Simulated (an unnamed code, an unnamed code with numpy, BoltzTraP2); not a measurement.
**ZnGeP2: deformation potentials from strained cells**

Aim: how do the band edges of ZnGeP2 move and split under small strains? The cell was relaxed beforehand at this level; its volume lies 6.1 % under that of the starting entry.

Method: DFT LDA, scalar-relativistic, plane waves, PAW, in the unnamed code.

Report form: the programs' logs are mostly left out.

### 1. Set-up

Symmetry: P-4m2, No. 115, tetragonal system. The conventional cell has a = 3.769 Å, b = 3.769 Å, c = 5.395 Å, α = 90.00°, β = 90.00°, γ = 90.00°. Zn has 4 P at 2.30 Å nearest. Ge has 4 P at 2.34 Å nearest. P has 2 Zn at 2.30 Å and 2 Ge at 2.34 Å nearest. Farther neighbours are not listed.

### 2. Tighter thresholds

The runs that follow take small differences, which need a base closer to rest than an ordinary relaxation gives.

File input.yaml:

```yaml
crystal:
  lattice:
    - [3.7693396932, 0.0, 0.0]
    - [0.0, 3.7693396932, 0.0]
    - [0.0, 0.0, 5.3947004286]
  atoms:
    - { symbol: Zn, position: [0.0, 0.0, 0.0] }
    - { symbol: Ge, position: [0.5, 0.5, 0.5] }
    - { symbol: P, position: [0.0, 0.5, 0.2436769429] }
    - { symbol: P, position: [0.5, 0.0, 0.7563230571] }
kpoints:
  mp_grid: { grid: [10, 10, 8] }
hamiltonian:
  xc: lda
scf:
  occupations: { method: gaussian, width: 0.01 }
output:
  forces: true
  stress: true
  eigenvalues: true
  write_density: true
  write_potential: true
  elf: true
  volumetric_format: npy
relax:
  adjacent_minimum: "off"
  f_tol: 0.001
  max_steps: 60
  cell: { stress_tol: 0.01 }
```

On the command line:

```bash
dft run input.yaml --threads 2 --pin off --max-ram 5120MiB --backend cpu --events-out ev --progress --plain --runs-dir out
```

It took 35 s on 2 threads of Arm Neoverse V1, shared host; peak memory 0.45 GiB.

Little changed from the start: no atom moved by 0.005 Å and no cell edge by 0.1 %.

Numbers from this step:

```
free energy                         : -8914.6665 eV
pressure                            : -0.008393 GPa
energy per atom                     : -2228.6666 eV
volume per atom                     : 19.16 Å³
VBM k                               : 0, 0, 0
CBM k                               : 0, -0.5, -0.5
gap on the ground-state mesh        : 0.1141 eV
direct gap on the ground-state mesh : 0.3038 eV
```

### 3. Curvature at the band edges

Central differences along 13 directions give the curvature at each extremum. Two step lengths are used, which the caption names.

File input.yaml:

```yaml
crystal:
  lattice:
    - [3.7692282571, 0.0, 0.0]
    - [0.0, 3.7692282571, 0.0]
    - [0.0, 0.0, 5.3941519332]
  atoms:
    - { symbol: Zn, position: [0.0, 0.0, 0.0] }
    - { symbol: Ge, position: [0.5, 0.5, 0.5] }
    - { symbol: P, position: [0.0, 0.5, 0.2436626306] }
    - { symbol: P, position: [0.5, 0.0, 0.7563373694] }
kpoints:
  mp_grid: { grid: [10, 10, 8] }
hamiltonian:
  xc: lda
scf:
  occupations: { method: gaussian, width: 0.01 }
  n_extra_bands: 10
output:
  eigenvalues: true
  eigenstates:
    kpoints:
      - [0.0, -0.5, -0.5]
      - [0.00479913, -0.5, -0.5]
      - [0.0, -0.49520087, -0.5]
      - [0.0, -0.5, -0.493131952]
      - [0.003393498, -0.496606502, -0.5]
      - [0.003393498, -0.503393498, -0.5]
      - [0.003393498, -0.5, -0.495143557]
      - [0.003393498, -0.5, -0.504856443]
      [... 257 more points cut here ...]
checkpoint:
  read: start.run
  write: ck
  compress: false
  write_wavefunctions: false
  write_every: 100000
```

It took 35 s on 2 threads; peak memory 0.52 GiB.

This step gave:

| Property | Result |
| --- | --- |
| gap | 0.1141 eV |
| least direct gap at the extrema | 0.3038 eV |

Principal masses from central differences at 0.008 and 0.03 1/Å; none where several bands meet, where no mass tensor could be fitted or where the gap at the point is too small for a parabola. Band extrema:

```
      band  point    k1    k2    k3  valleys in the zone  degeneracy  E - E_VBM (eV)  direct gap there (eV)  m1 (m_e)  m2 (m_e)  m3 (m_e)  DOS mass of one valley (m_e)  conductivity mass (m_e)  non-parabolicity (1/eV)
conduction      R     0  -0.5  -0.5                    2           1          0.1141                  0.683     0.111      0.18     0.205                          0.16                    0.154                     0.58
conduction      Γ     0     0     0                    1           1          0.3038                 0.3038    0.0662    0.0662    0.0847                        0.0719                   0.0714                      3.4
conduction      M  -0.5  -0.5     0                    1           1          0.5766                  2.854     0.296      1.12      1.12                         0.717                     0.58                        -
   valence      Γ     0     0     0                    1           2               0                 0.3038         -         -         -                             -                        -                        -
   valence      R     0  -0.5  -0.5                    2           1         -0.5689                  0.683     0.152     0.997      3.61                         0.819                    0.382                        -
```

The refined gap is 0.114 eV, within a few meV of the value on the ground-state mesh.

### 4. Strained cell: uniform, +0.5 %

Uniform scaling of the cell gives the volume potentials and the stiffness against it.

The cell differs from the one that the last finished run ended in (a 3.769 → 3.788 Å, b 3.769 → 3.788 Å, c 5.394 → 5.421 Å).

File input.yaml:

```yaml
crystal:
  lattice:
    - [3.7880743984, 0.0, 0.0]
    - [0.0, 3.7880743984, 0.0]
    - [0.0, 0.0, 5.4211226928]
  atoms:
    - { symbol: Zn, position: [0.0, 0.0, 0.0] }
    - { symbol: Ge, position: [0.5, 0.5, 0.5] }
    - { symbol: P, position: [0.0, 0.5, 0.2436626306] }
    - { symbol: P, position: [0.5, 0.0, 0.7563373694] }
kpoints:
  mp_grid: { grid: [8, 8, 6] }
hamiltonian:
  xc: lda
scf:
  occupations: { method: gaussian, width: 0.01 }
  n_extra_bands: 8
output:
  forces: true
  stress: true
  eigenvalues: true
  eigenstates:
    kpoints:
      - [0.0, 0.5, 0.5]
      - [0.5, 0.0, 0.5]
      - [0.0, 0.0, 0.0]
      - [0.5, 0.5, 0.0]
      - [0.0, 0.0, 0.0]
  write_potential: true
  volumetric_format: npy
relax:
  adjacent_minimum: "off"
  f_tol: 0.002
  max_steps: 30
```

Wall time 20 s (2 threads); peak memory 0.4 GiB.

No atom moved by 0.005 Å in the relaxation.

From the run's Fermi level; bands 1 to 18 are filled. Levels at the listed points:

```
 k1   k2   k3  band 16 (eV)  band 17 (eV)  band 18 (eV)  band 19 (eV)  band 20 (eV)  band 21 (eV)
  0  0.5  0.5        -1.931        -1.108        -0.591        0.0371         2.289         3.468
0.5    0  0.5        -1.931        -1.108        -0.591        0.0371         2.289         3.468
  0    0    0       -0.2471       -0.0371       -0.0371        0.2217        0.7519         2.649
0.5  0.5    0        -3.219        -3.219        -2.266         0.555         1.054         1.054
  0    0    0       -0.2471       -0.0371       -0.0371        0.2217        0.7519         2.649
```

The pressure is -1.30 GPa.

### 5. Strained cell: uniform, -0.5 %

The opposite sign, so that central differences cancel the even orders.

The cell differs from the one that the last finished run ended in (a 3.788 → 3.750 Å, b 3.788 → 3.750 Å, c 5.421 → 5.367 Å).

Changes to input.yaml since step 4:

```diff
@@ -2,5 +2,5 @@
   lattice:
-    - [3.7880743984, 0.0, 0.0]
-    - [0.0, 3.7880743984, 0.0]
-    - [0.0, 0.0, 5.4211226928]
+    - [3.7503821158, 0.0, 0.0]
+    - [0.0, 3.7503821158, 0.0]
+    - [0.0, 0.0, 5.3671811735]
   atoms:
```

It took 20 s on 2 threads; peak memory 0.39 GiB; 40 s of CPU time.

Hardly anything moved in the relaxation; the energy changed by under 0.2 meV an atom.

From the run's Fermi level; bands 1 to 18 are filled. Levels at the listed points:

```
 k1   k2   k3  band 16 (eV)  band 17 (eV)  band 18 (eV)  band 19 (eV)  band 20 (eV)  band 21 (eV)
  0  0.5  0.5        -2.027        -1.185       -0.6614        0.0773         2.319         3.433
0.5    0  0.5        -2.027        -1.185       -0.6614        0.0773         2.319         3.433
  0    0    0       -0.2825       -0.0773       -0.0773        0.2674        0.6624           2.7
0.5  0.5    0        -3.365        -3.365        -2.406        0.4825        0.9475        0.9475
  0    0    0       -0.2825       -0.0773       -0.0773        0.2674        0.6624           2.7
```

The pressure is 1.37 GPa.

### 6. Strained cell: along x, +0.5 %

A stretch along x gives the potentials and stresses for that axis.

The cell differs from the one that the last finished run ended in (a 3.750 → 3.788 Å, b 3.750 → 3.769 Å, c 5.367 → 5.394 Å).

Changes to input.yaml since step 5:

```diff
@@ -2,5 +2,5 @@
   lattice:
-    - [3.7503821158, 0.0, 0.0]
-    - [0.0, 3.7503821158, 0.0]
-    - [0.0, 0.0, 5.3671811735]
+    - [3.7880743984, 0.0, 0.0]
+    - [0.0, 3.7692282571, 0.0]
+    - [0.0, 0.0, 5.3941519332]
   atoms:
```

Wall time 43 s (2 threads); peak memory 0.45 GiB.

No atom moved by 0.005 Å in the relaxation.

From the run's Fermi level; bands 1 to 18 are filled. Levels at the listed points:

```
 k1   k2   k3  band 16 (eV)  band 17 (eV)  band 18 (eV)  band 19 (eV)  band 20 (eV)  band 21 (eV)
  0  0.5  0.5        -1.943        -1.119       -0.6412        0.0233         2.305         3.442
0.5    0  0.5        -1.947        -1.107       -0.5902        0.0836         2.334         3.474
  0    0    0       -0.2391       -0.0693       -0.0233        0.2343        0.7233         2.668
0.5  0.5    0        -3.264        -3.245        -2.295        0.5435         1.032         1.035
  0    0    0       -0.2391       -0.0693       -0.0233        0.2343        0.7233         2.668
```

### 7. Strained cell: along x, -0.5 %

The cell differs from the one that the last finished run ended in (a 3.788 → 3.750 Å).

Changes to input.yaml since step 6:

```diff
@@ -2,3 +2,3 @@
   lattice:
-    - [3.7880743984, 0.0, 0.0]
+    - [3.7503821158, 0.0, 0.0]
     - [0.0, 3.7692282571, 0.0]
```

The job ended after 43 s (2 threads; peak memory 0.45 GiB).

No atom moved by 0.005 Å in the relaxation.

From the run's Fermi level; bands 1 to 18 are filled. Levels at the listed points:

| k1 | k2 | k3 | band 16 (eV) | band 17 (eV) | band 18 (eV) | band 19 (eV) | band 20 (eV) | band 21 (eV) |
| --- | --- | --- | --- | --- | --- | --- | --- | --- |
| 0 | 0.5 | 0.5 | -2.008 | -1.167 | -0.6025 | 0.0977 | 2.31 | 3.459 |
| 0.5 | 0 | 0.5 | -2.003 | -1.179 | -0.6546 | 0.0367 | 2.282 | 3.437 |
| 0 | 0 | 0 | -0.2835 | -0.0844 | -0.0367 | 0.2581 | 0.7063 | 2.682 |
| 0.5 | 0.5 | 0 | -3.331 | -3.311 | -2.368 | 0.5025 | 0.9749 | 0.978 |
| 0 | 0 | 0 | -0.2835 | -0.0844 | -0.0367 | 0.2581 | 0.7063 | 2.682 |

### 8. Strained cell: along z, +0.5 %

A stretch along z gives the potentials and stresses for that axis.

The cell differs from the one that the last finished run ended in (a 3.750 → 3.769 Å, c 5.394 → 5.421 Å).

Changes to input.yaml since step 7:

```diff
@@ -2,5 +2,5 @@
   lattice:
-    - [3.7503821158, 0.0, 0.0]
+    - [3.7692282571, 0.0, 0.0]
     - [0.0, 3.7692282571, 0.0]
-    - [0.0, 0.0, 5.3941519332]
+    - [0.0, 0.0, 5.4211226928]
   atoms:
```

Run time: 20 s. Hardware: 2 threads; peak memory 0.39 GiB; 39 s of CPU time.

From the run's Fermi level; bands 1 to 18 are filled. Levels at the listed points:

```
 k1   k2   k3  band 16 (eV)  band 17 (eV)  band 18 (eV)  band 19 (eV)  band 20 (eV)  band 21 (eV)
  0  0.5  0.5         -1.99        -1.168        -0.603        0.0506         2.266         3.458
0.5    0  0.5         -1.99        -1.168        -0.603        0.0506         2.266         3.458
  0    0    0       -0.2907       -0.0506       -0.0506        0.2475        0.7352         2.663
0.5  0.5    0        -3.284        -3.284        -2.337        0.5155        0.9986        0.9986
  0    0    0       -0.2907       -0.0506       -0.0506        0.2475        0.7352         2.663
```

### 9. Strained cell: along z, -0.5 %

The cell differs from the one that the last finished run ended in (c 5.421 → 5.367 Å).

Changes to input.yaml since step 8:

```diff
@@ -4,3 +4,3 @@
     - [0.0, 3.7692282571, 0.0]
-    - [0.0, 0.0, 5.4211226928]
+    - [0.0, 0.0, 5.3671811735]
   atoms:
```

It took 20 s on 2 threads; peak memory 0.39 GiB.

From the run's Fermi level; bands 1 to 18 are filled. Levels at the listed points:

| k1 | k2 | k3 | band 16 (eV) | band 17 (eV) | band 18 (eV) | band 19 (eV) | band 20 (eV) | band 21 (eV) |
| --- | --- | --- | --- | --- | --- | --- | --- | --- |
| 0 | 0.5 | 0.5 | -1.966 | -1.124 | -0.6483 | 0.0629 | 2.342 | 3.439 |
| 0.5 | 0 | 0.5 | -1.966 | -1.124 | -0.6483 | 0.0629 | 2.342 | 3.439 |
| 0 | 0 | 0 | -0.2376 | -0.0629 | -0.0629 | 0.2443 | 0.6802 | 2.684 |
| 0.5 | 0.5 | 0 | -3.298 | -3.298 | -2.331 | 0.5244 | 1.005 | 1.005 |
| 0 | 0 | 0 | -0.2376 | -0.0629 | -0.0629 | 0.2443 | 0.6802 | 2.684 |

### 10. Deformation potentials

Levels of different cells share no zero. Differences between bands need none; single edges are taken against the potential at the nuclei and a deep semicore band.

This step: DFT LDA, scalar-relativistic, plane waves, PAW (unnamed code with numpy post-processing).

Numbers from this step:

* modulus for uniform scaling (Voigt): 89.2 GPa
* conduction volume potential: -4.229 eV, from the deepest semicore band
* valence volume potential: -1.545 eV, from the deepest semicore band
* longitudinal constants: 169.9, 169.9, 140.8 GPa, along x, y and z of the run's Cartesian frame, ions relaxed
* effective acoustic potentials: 5.88, 3.74 eV, electrons and holes, as the scattering model takes them: the volume part, with a shear part where a uniaxial potential or b and d were obtained; below cubic symmetry the r.m.s. over the strain directions that were run, each counted once
* bulk modulus: 89.2 GPa
* volume deformation potential of the gap: -2.684 eV, dE_gap/dlnV
* pressure coefficient of the gap: 30.1 meV/GPa

Central differences at +-0.005; hydro per unit volume strain; mean over a degenerate set; potential at the nuclei: smooth potential under a Gaussian of 0.2 Å, mean over atoms; neither reference gives absolute potentials. Deformation, by row:

```
strain        band  point  kx (Å⁻¹)  ky (Å⁻¹)  kz (Å⁻¹)  dE/d(strain), from the electrostatic potential at the nuclei (eV)  the same from the deepest semicore band (eV)  lowest branch less the mean (eV)  highest branch less the mean (eV)
 hydro  conduction      R         0    -0.833    -0.582                                                             -4.719                                        -4.229                                 -                                  -
 hydro  conduction      Γ         0         0         0                                                             -4.899                                        -4.409                                 -                                  -
 hydro  conduction      M    -0.833    -0.833         0                                                             -0.959                                        -0.469                                 -                                  -
 hydro     valence      Γ         0         0         0                                                             -2.035                                        -1.545                                 0                                  0
    xx  conduction      R         0    -0.833    -0.582                                                             -11.71                                         -11.3                                 -                                  -
    xx  conduction      R    -0.833         0    -0.582                                                               0.43                                         0.834                                 -                                  -
    xx  conduction      Γ         0         0         0                                                              -6.64                                        -6.236                                 -                                  -
    xx  conduction      M    -0.833    -0.833         0                                                              -0.16                                         0.244                                 -                                  -
    xx     valence      Γ         0         0         0                                                             -2.844                                         -2.44                            -4.688                              4.688
    zz  conduction      R         0    -0.833    -0.582                                                              -2.87                                        -2.207                                 -                                  -
    zz  conduction      Γ         0         0         0                                                             -1.319                                        -0.656                                 -                                  -
    zz  conduction      M    -0.833    -0.833         0                                                             -2.534                                        -1.871                                 -                                  -
    zz     valence      Γ         0         0         0                                                             -0.415                                         0.248                                 0                                  0
```

One per cent more volume, by uniform scaling, moves the gap of 0.11 eV by -27 meV.

### 11. What came out

| Quantity | Value |
| --- | --- |
| modulus for uniform scaling (Voigt) | 89.2 GPa |
| conduction volume potential | -4.229 eV, from the deepest semicore band |
| valence volume potential | -1.545 eV, from the deepest semicore band |
| longitudinal constants | 169.9, 169.9, 140.8 GPa, along x, y and z of the run's Cartesian frame, ions relaxed |
| effective acoustic potentials | 5.88, 3.74 eV, electrons and holes, as the scattering model takes them: the volume part, with a shear part where a uniaxial potential or b and d were obtained; below cubic symmetry the r.m.s. over the strain directions that were run, each counted once |
| bulk modulus | 89.2 GPa |
| volume deformation potential of the gap | -2.684 eV, dE_gap/dlnV |
| pressure coefficient of the gap | 30.1 meV/GPa |

What this shows: The gap changes by -2.68 eV per unit of uniform volume strain, and by 30 meV per GPa of hydrostatic pressure. Uniform shrinking of the cell opens the gap. Differences between bands need no reference. Shifts of a single edge depend on the reference, and neither one used here is absolute. Spin–orbit coupling is left out, which can shift and split bands of the heavier elements.

[Launcher and loader lines and one remark on files are left out of these logs.]

[Logs are printed without paths, hosts, clocks, repeated set-up lines and the standing remarks that a program may print on its own settings, such as how far it seeks lower states.]

[Hosts, paths, dates, database ids (printed as entryN), source tags and the programs' standing remarks are cut or masked in the printed files.]
